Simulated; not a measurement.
# Preparing CsSn2Br5 (I4/mcm) as a host crystal

Before any defect goes in: CsSn2Br5 (I4/mcm) at rest, and how it screens a charge.

Main program and level: unnamed code; plane-wave PAW DFT, PBEsol; relaxation of the host's cell and atoms, in the first sound run; inputs show where later runs differ.

## 1. The starting structure

Symmetry: I4/mcm, No. 140, tetragonal system. Conventional cell: a = 8.553 Å, b = 8.553 Å, c = 15.772 Å, α = 90.00°, β = 90.00°, γ = 90.00°. Nearest to Cs lie 10 Br at 3.76 to 3.94 Å. Nearest to Sn lie 4 Br at 2.73 to 3.12 Å. Nearest to Br lie 3 Sn at 2.73 to 3.57 Å and 2 Cs at 3.76 Å. Nearest to Br lie 4 Sn at 3.12 Å and 2 Cs at 3.94 Å. Farther neighbours and most contacts between anions are not listed.

## 2. Host cell relaxation

Cell and atoms are relaxed together, until forces and stress fall under their thresholds.

Input file cell/input.yaml:

```yaml
crystal:
  lattice:
    - [-4.2764269, 4.2764269, 7.885819]
    - [4.2764269, -4.2764269, 7.885819]
    - [4.2764269, 4.2764269, -7.885819]
  atoms:
    - { symbol: Cs, position: [0.25, 0.25, 0.0] }
    - { symbol: Cs, position: [0.75, 0.75, 0.0] }
    - { symbol: Sn, position: [0.18509732, 0.68509733, 0.87019465] }
    - { symbol: Sn, position: [0.68509733, 0.81490267, 0.5] }
    - { symbol: Sn, position: [0.31490268, 0.18509732, 0.5] }
    - { symbol: Sn, position: [0.81490267, 0.31490268, 0.12980535] }
    - { symbol: Br, position: [0.46564939, 0.96564939, 0.1785183] }
    - { symbol: Br, position: [0.21286891, 0.71286891, 0.1785183] }
    - { symbol: Br, position: [0.53435061, 0.03435061, 0.8214817] }
    - { symbol: Br, position: [0.03435061, 0.21286891, 0.5] }
    - { symbol: Br, position: [0.71286891, 0.53435061, 0.5] }
    - { symbol: Br, position: [0.96564939, 0.78713109, 0.5] }
    - { symbol: Br, position: [0.5, 0.5, 0.0] }
    - { symbol: Br, position: [0.0, 0.0, 0.0] }
    - { symbol: Br, position: [0.78713109, 0.28713109, 0.8214817] }
    - { symbol: Br, position: [0.28713109, 0.46564939, 0.5] }
basis:
  ecutwfc: 420
  xc_grid: 2
hamiltonian:
  xc: pbesol
kpoints:
  mp_grid: { grid: [5, 5, 5] }
scf:
  occupations: { method: fixed }
  max_iter: 100
relax:
  f_tol: 0.005
  max_steps: 60
  cell: {}
output:
  forces: true
  stress: true
checkpoint:
  write: "../cell.run"
  compress: false
  write_wavefunctions: false
  write_every: 100000
```

On the command line:

```sh
> dft run input.yaml --threads 8 --pin off --max-ram 14131MiB --backend cpu --events-out ev --progress --plain --runs-dir out
```

Numbers of over 12 decimals in the logs are rounded to 6 here.

The log of the run:

```text
[... repeated set-up lines and file paths are left out, and long positions are rounded to six places ...]
Engine: dft, aarch64-unknown-linux-gnu
Pseudopotentials: kind: paw
Pseudopotential: Cs, paw, valence charge 9, recommended cutoff 420 eV (normal), Cs.paw
Pseudopotential: Sn, paw, valence charge 14, recommended cutoff 420 eV (normal), Sn.paw
Pseudopotential: Br, paw, valence charge 7, recommended cutoff 420 eV (normal), Br.paw
Functional definition: PBEsol
  exchange = pbesol_x
  correlation = pbesol_c
Crystal: 16 atoms, lattice volume = 576.858 Å³
Basis set: ecut = 420 eV, 11239 PW (Γ), exchange–correlation on 144×144×144 points (8 copies of the dense FFT grid, shifted against one another)
Bands: 88, of which v1, the nominal top of the filled ones, is band 72 counted from 1 (71 counted from 0)
Symmetry: 16 space group operations
Space group: I4/mcm (ITA 140), of the structure as read, at distance tolerance 8.3e-5 Å
k-points: 18 of 125
Non-local potential: Cs, projectors of the file, l = 0: 3, l = 1: 2, l = 2: 2, l = 3: 2
Non-local potential: Sn, projectors of the file, l = 0: 2, l = 1: 2, l = 2: 2, l = 3: 2
Non-local potential: Br, projectors of the file, l = 0: 2, l = 1: 2, l = 2: 2
PAW form: soft (Blöchl's): semilocal exchange-correlation on the pseudo side does not see the compensation charge
PAW frozen core: Cs, regenerated for the run's functional, and the local potential with it (the file was generated under x = pbe(κ = 0.804, μ = 0.219515), c = pbe(β = 0.066725))
PAW frozen core: Sn, regenerated for the run's functional, and the local potential with it (the file was generated under x = pbe(κ = 0.804, μ = 0.219515), c = pbe(β = 0.066725))
PAW frozen core: Br, regenerated for the run's functional, and the local potential with it (the file was generated under x = pbe(κ = 0.804, μ = 0.219515), c = pbe(β = 0.066725))
PAW one-centre angular grid: Cs, 194 points (default); XC on 64 Gauss nodes
PAW one-centre angular grid: Sn, 590 points (default); XC on 64 Gauss nodes
PAW one-centre angular grid: Br, 110 points (default); XC on 64 Gauss nodes
Initial density: superposition of atomic densities (neutral atoms: chi_scale 0, normalization atom), corrected by the library's trained network
Initial wavefunctions: pseudopotential atomic-orbital guess
Functional: x = pbesol(κ = 0.804, μ = 0.123457), c = pbesol(β = 0.046)
SCF iter   1: F=—  HF=-62352.156630 eV  |F-HF|=—  |Δ(HF+E_count)|=         —  Δρ=1.99e-3  dr2=3.27e-2  ethr=1.77e-3  ⟨swp⟩=5.8  Hψ=5181  notcnv=0  defer=248
preconditioner: auto → Resta (q_TF=auto, 2.165 Å⁻¹)  ε∞=3.6  [insulator: Δε(μ)=2.314 eV  Ē_g=9.535 eV  n_scr=96 (ndim 8)  ℏωp=15.5 eV  f_vac=0.069  ε∞_Penn≈3.6]
SCF iter   2: F=—  HF=-62352.156484 eV  |F-HF|=—  |Δ(HF+E_count)|=   1.46e-4  Δρ=9.87e-4  dr2=7.55e-3  ethr=2.27e-5  ⟨swp⟩=3.7  Hψ=3517  notcnv=0  defer=252
SCF iter   3: F=—  HF=-62352.156874 eV  |F-HF|=—  |Δ(HF+E_count)|=   3.90e-4  Δρ=2.55e-4  dr2=4.11e-4  ethr=5.24e-6  ⟨swp⟩=2.6  Hψ=2663  notcnv=0  defer=252
SCF iter   4: F=—  HF=-62352.157029 eV  |F-HF|=—  |Δ(HF+E_count)|=   1.56e-4  Δρ=8.95e-5  dr2=8.05e-5  ethr=2.86e-7  ⟨swp⟩=3.0  Hψ=2748  notcnv=0  defer=252
SCF iter   5: F=—  HF=-62352.157115 eV  |F-HF|=—  |Δ(HF+E_count)|=   8.53e-5  Δρ=1.91e-5  dr2=4.79e-6  ethr=5.59e-8  ⟨swp⟩=2.0  Hψ=2111  notcnv=0  defer=242
SCF iter   6: F=—  HF=-62352.157118 eV  |F-HF|=—  |Δ(HF+E_count)|=   3.55e-6  Δρ=7.51e-6  dr2=6.80e-7  ethr=3.33e-9  ⟨swp⟩=2.0  Hψ=2687  notcnv=0  defer=242
SCF iter   7: F=-62352.157119 eV  HF=-62352.157119 eV  |F-HF|=3.89e-8  |Δ(HF+E_count)|=   4.32e-7  Δρ=2.48e-6  dr2=6.56e-8  ethr=6.94e-11  ⟨swp⟩=5.0  Hψ=6078  notcnv=0
SCF 1 converged in 7 iterations: F = -62352.157119 eV  dr2 = 6.56e-8
  greatest PAW one-centre occupation: 0.993 electrons in one spin orbital (limit 2), on the Sn atom at site 5 (counted from 0), in its partial waves of l = 2
relax step   1: F+E_penalty+E_count = -62352.15711865 eV  Δ(F+E_penalty+E_count) = +0.000e0 eV  max|allowed force component| = 9.535e-2 eV/Å  Δτ_max = 0.0000 Å  P = -0.984 GPa  Ω = 576.858 Å³  (7 SCF iters, dr2 threshold 1.00e-7 eV, accepted)
[... the SCF cycles and remarks between the steps are left out from here to the last step ...]
relax step   2: F+E_penalty+E_count = -62352.27685820 eV  Δ(F+E_penalty+E_count) = -1.197e-1 eV  max|allowed force component| = 2.164e-1 eV/Å  Δτ_max = 0.1156 Å  P = +0.542 GPa  Ω = 539.864 Å³  energy of the carried Pulay correction = +4.124e-3 eV  (6 SCF iters, dr2 threshold 1.60e-6 eV, accepted)
relax step   3: F+E_penalty+E_count = -62352.33916432 eV  Δ(F+E_penalty+E_count) = -6.231e-2 eV  max|allowed force component| = 9.399e-2 eV/Å  Δτ_max = 0.0556 Å  P = -0.006 GPa  Ω = 541.960 Å³  energy of the carried Pulay correction = +3.883e-3 eV  (5 SCF iters, dr2 threshold 1.60e-6 eV, accepted)
relax step   4: F+E_penalty+E_count = -62352.36216870 eV  Δ(F+E_penalty+E_count) = -2.300e-2 eV  max|allowed force component| = 2.895e-2 eV/Å  Δτ_max = 0.0612 Å  P = +0.011 GPa  Ω = 532.609 Å³  energy of the carried Pulay correction = +4.965e-3 eV  (6 SCF iters, dr2 threshold 5.52e-7 eV, accepted)
relax step   5: F+E_penalty+E_count = -62352.36452364 eV  Δ(F+E_penalty+E_count) = -2.355e-3 eV  max|allowed force component| = 7.462e-3 eV/Å  Δτ_max = 0.0179 Å  P = +0.028 GPa  Ω = 530.238 Å³  energy of the carried Pulay correction = +5.243e-3 eV  (6 SCF iters, dr2 threshold 5.24e-8 eV, accepted)
relax step   6: F+E_penalty+E_count = -62352.36472552 eV  Δ(F+E_penalty+E_count) = -2.019e-4 eV  max|allowed force component| = 3.835e-4 eV/Å  Δτ_max = 0.0047 Å  P = +0.000 GPa  Ω = 530.414 Å³  energy of the carried Pulay correction = +5.222e-3 eV  (6 SCF iters, dr2 threshold 3.48e-9 eV, accepted)
Initial wavefunctions: pseudopotential atomic-orbital guess (no wavefunctions were taken with the density)
iter 1 solved again at ethr=3.49e-7 eV; its pass at ethr=3.10e-3 eV (dr2=5.02e-4 eV) is discarded
SCF iter   1: F=—  HF=-62352.359807 eV  |F-HF|=—  |Δ(HF+E_count)|=         —  Δρ=6.04e-5  dr2=2.75e-6  ethr=3.49e-7  ⟨swp⟩=3.6  Hψ=9868  notcnv=0  defer=252
SCF iter   2: F=—  HF=-62352.359606 eV  |F-HF|=—  |Δ(HF+E_count)|=   2.01e-4  Δρ=3.05e-5  dr2=7.28e-7  ethr=1.91e-9  ⟨swp⟩=2.8  Hψ=2963  notcnv=0  defer=249
SCF iter   3: F=—  HF=-62352.359608 eV  |F-HF|=—  |Δ(HF+E_count)|=   2.30e-6  Δρ=5.88e-6  dr2=4.21e-8  ethr=5.05e-10  ⟨swp⟩=2.0  Hψ=2032  notcnv=0  defer=249
SCF iter   4: F=—  HF=-62352.359608 eV  |F-HF|=—  |Δ(HF+E_count)|=   6.45e-8  Δρ=5.01e-7  dr2=6.43e-10  ethr=2.93e-11  ⟨swp⟩=2.1  Hψ=2600  notcnv=0  defer=249
SCF iter   5: F=-62352.359608 eV  HF=-62352.359608 eV  |F-HF|=7.28e-12  |Δ(HF+E_count)|=  7.28e-12  Δρ=1.03e-7  dr2=3.29e-11  ethr=1.00e-12  ⟨swp⟩=5.0  Hψ=6432  notcnv=0
SCF 7 converged in 5 iterations: F = -62352.359608 eV  dr2 = 3.29e-11
relax step   7: F+E_penalty+E_count = -62352.35960837 eV  Δ(F+E_penalty+E_count) = +5.117e-3 eV  max|allowed force component| = 5.673e-4 eV/Å  Δτ_max = 0.0000 Å  P = +0.000 GPa  Ω = 530.414 Å³  stress off target by 1.12e-2 GPa  SCF on the basis re-selected at this cell (its energy is not comparable with the rows above)  (5 SCF iters)
basis re-selected at this cell: Δ(F+E_penalty+E_count) = +5.117e-3 eV, ΔP = +0.000 GPa vs the last step (what re-selecting the basis moved, of the pressure what is left beyond the Pulay correction that the steps carried, after the strain that the cell walked [...]
SCF converged after 5 iterations
Free energy (F): -62352.359608 eV
Harris-Foulkes:  -62352.359608 eV  (|F-HF|=7.28e-12)
Internal energy: -62352.359608 eV  (E = F + TS)
E sigma→0 (E₀):  -62352.359608 eV
Fermi energy:    3.946399 eV
--- Per-component energies (eV) ---
  E_band       = -837.418179
  E_kinetic    = 2358.665942
  E_local      = -8761.939364  (includes V_loc(G=0)·N_el)
  E_nonlocal   = 643.038040
  E_hartree    = 4076.212825
  E_xc         = -4482.016575
  E_vxc        = -1681.958812  (∫ρ·V_xc dr)
  E_paw        = -48237.155549  (= ΣΔE_a)
  E_vpaw       = -1547.649608  (= ΣTr[D̂ρ^β])
  E_aug_tail   = -0.000006  (compensation charges beyond the density's cutoff)
  E_ewald      = -7951.515304
  E_core_change = 2.350382  (= ΣΔE_core)
  E_smearing   = -0.000000  (= −TS)
  E_closure    = -0.000000  (closes the sum)
  Σ components = -62352.359608   (vs F -62352.359608, Δ=0.00e0)
--- Forces (eV/Å), atoms counted from 1 ---
  atom   1  Cs     0.00000000     0.00000000     0.00000000
  atom   2  Cs     0.00000000     0.00000000     0.00000000
  atom   3  Sn    -0.00056728    -0.00056728     0.00000000
  atom   4  Sn     0.00056728    -0.00056728     0.00000000
  atom   5  Sn    -0.00056728     0.00056728     0.00000000
  atom   6  Sn     0.00056728     0.00056728     0.00000000
  atom   7  Br    -0.00021661    -0.00021661    -0.00001728
  atom   8  Br    -0.00021661    -0.00021661     0.00001728
  atom   9  Br     0.00021661     0.00021661     0.00001728
  atom  10  Br    -0.00021661     0.00021661     0.00001728
  atom  11  Br     0.00021661    -0.00021661     0.00001728
  atom  12  Br     0.00021661    -0.00021661    -0.00001728
  atom  13  Br     0.00000000    -0.00000000    -0.00000000
  atom  14  Br     0.00000000     0.00000000     0.00000000
  atom  15  Br     0.00021661     0.00021661    -0.00001728
  atom  16  Br    -0.00021661     0.00021661    -0.00001728
  max |Σ_I F_I| component: 4.66e-18 eV/Å
--- Stress (GPa, compression-positive) ---
        0.006309       0.000000      -0.000000
        0.000000       0.006309      -0.000000
       -0.000000       0.000000      -0.011169
  P = ⅓ Tr σ = 0.0005 GPa (0.005 kbar)
--- Relaxed structure (6 steps of the walk, 6 accepted, 1 SCFs on fresh bases) ---
  F+E_penalty+E_count = -62352.35960837 eV   max|allowed force component| = 5.673e-4 eV/Å   (the final SCF, on the basis selected at the relaxed cell)
  cell:  # Å, volume = 530.4141 Å³
    - [-4.133650, 4.133650, 7.760464]
    - [4.133650, -4.133650, 7.760464]
    - [4.133650, 4.133650, -7.760464]
  atoms:
    - { symbol: Cs, position: [0.250000, 0.250000, 2.1233130851753984e-19] }
    - { symbol: Cs, position: [0.75, 0.75, 2.1233130851753952e-19] }
    - { symbol: Sn, position: [0.171424, 0.671424, 0.842848] }
    - { symbol: Sn, position: [0.671424, 0.828576, 0.5] }
    - { symbol: Sn, position: [0.328576, 0.171424, 0.5] }
    - { symbol: Sn, position: [0.828576, 0.328576, 0.157152] }
    - { symbol: Br, position: [0.468660, 0.968660, 0.186476] }
    - { symbol: Br, position: [0.217816, 0.717816, 0.186476] }
    - { symbol: Br, position: [0.531340, 0.031340, 0.813524] }
    - { symbol: Br, position: [0.031340, 0.217816, 0.500000] }
    - { symbol: Br, position: [0.717816, 0.531340, 0.500000] }
    - { symbol: Br, position: [0.968660, 0.782184, 0.500000] }
    - { symbol: Br, position: [0.500000, 0.500000, 2.1233130851753822e-19] }
    - { symbol: Br, position: [1.4051371833253385e-19, 0, 2.123313085175392e-19] }
    - { symbol: Br, position: [0.782184, 0.282184, 0.813524] }
    - { symbol: Br, position: [0.282184, 0.468660, 0.5] }
```

The job ended after 56 s (8 threads of Arm Neoverse V2, shared host; peak memory 2.8 GiB; 7.2 min of CPU time).

Step by step:

```tsv
step	energy less that of the first step (eV)	largest force component (eV/Å)	pressure (GPa)	volume (Å³)
1	0.0000	0.0954	-0.98	576.86
2	-0.1197	0.2164	0.54	539.86
3	-0.1820	0.0940	-0.01	541.96
4	-0.2050	0.0290	0.01	532.61
5	-0.2074	0.0075	0.03	530.24
6	-0.2076	0.0004	0.00	530.41
7*	-0.2025	0.0006	0.00	530.41
```

Relaxation steps marked * repeat the geometry before them on a plane-wave basis chosen anew for their cell, so energy and pressure can jump there.

Forces are held to the 16 operations that the run works with; a distortion that breaks them can't arise in this run.

```tsv
conventional cell, symmetrised	before	after	change
a (Å)	8.553	8.267	-3.3 %
b (Å)	8.553	8.267	-3.3 %
c (Å)	15.772	15.521	-1.6 %
volume (Å³/atom)	36.05	33.15	-8.1 %
```

The atoms that moved most (Å, as changes of fractional coordinates times the final cell):

```tsv
atom	dx	dy	dz	length
Sn4	0.113	-0.113	0.000	0.160
Sn6	0.113	0.113	0.000	0.160
Sn3	-0.113	-0.113	0.000	0.160
Sn5	-0.113	0.113	0.000	0.160
Br12	-0.033	0.033	-0.015	0.049
Br7	0.033	0.033	-0.015	0.049
Br11	-0.033	0.033	0.015	0.049
Br8	0.033	0.033	0.015	0.049
```

This step gave:

* pressure: 4.83e-4 GPa

The relaxation ends with a largest force component of 5.7e-4 eV/Å and a pressure of 0.00 GPa.

(Continued in part 2 of 2.)

[Logs are printed without paths, hosts, clocks, repeated set-up lines and the standing remarks that a program may print on its own settings, such as how far it seeks lower states.]

[Hosts, paths, dates, database ids (printed as entryN), source tags and the programs' standing remarks are cut or masked in the printed files.]

[Runs of the host that timed out are not shown.]

[For some hosts the program warned that the k-mesh of the response run may be too coarse for force constants and the static dielectric constant; such warnings are not always shown.]
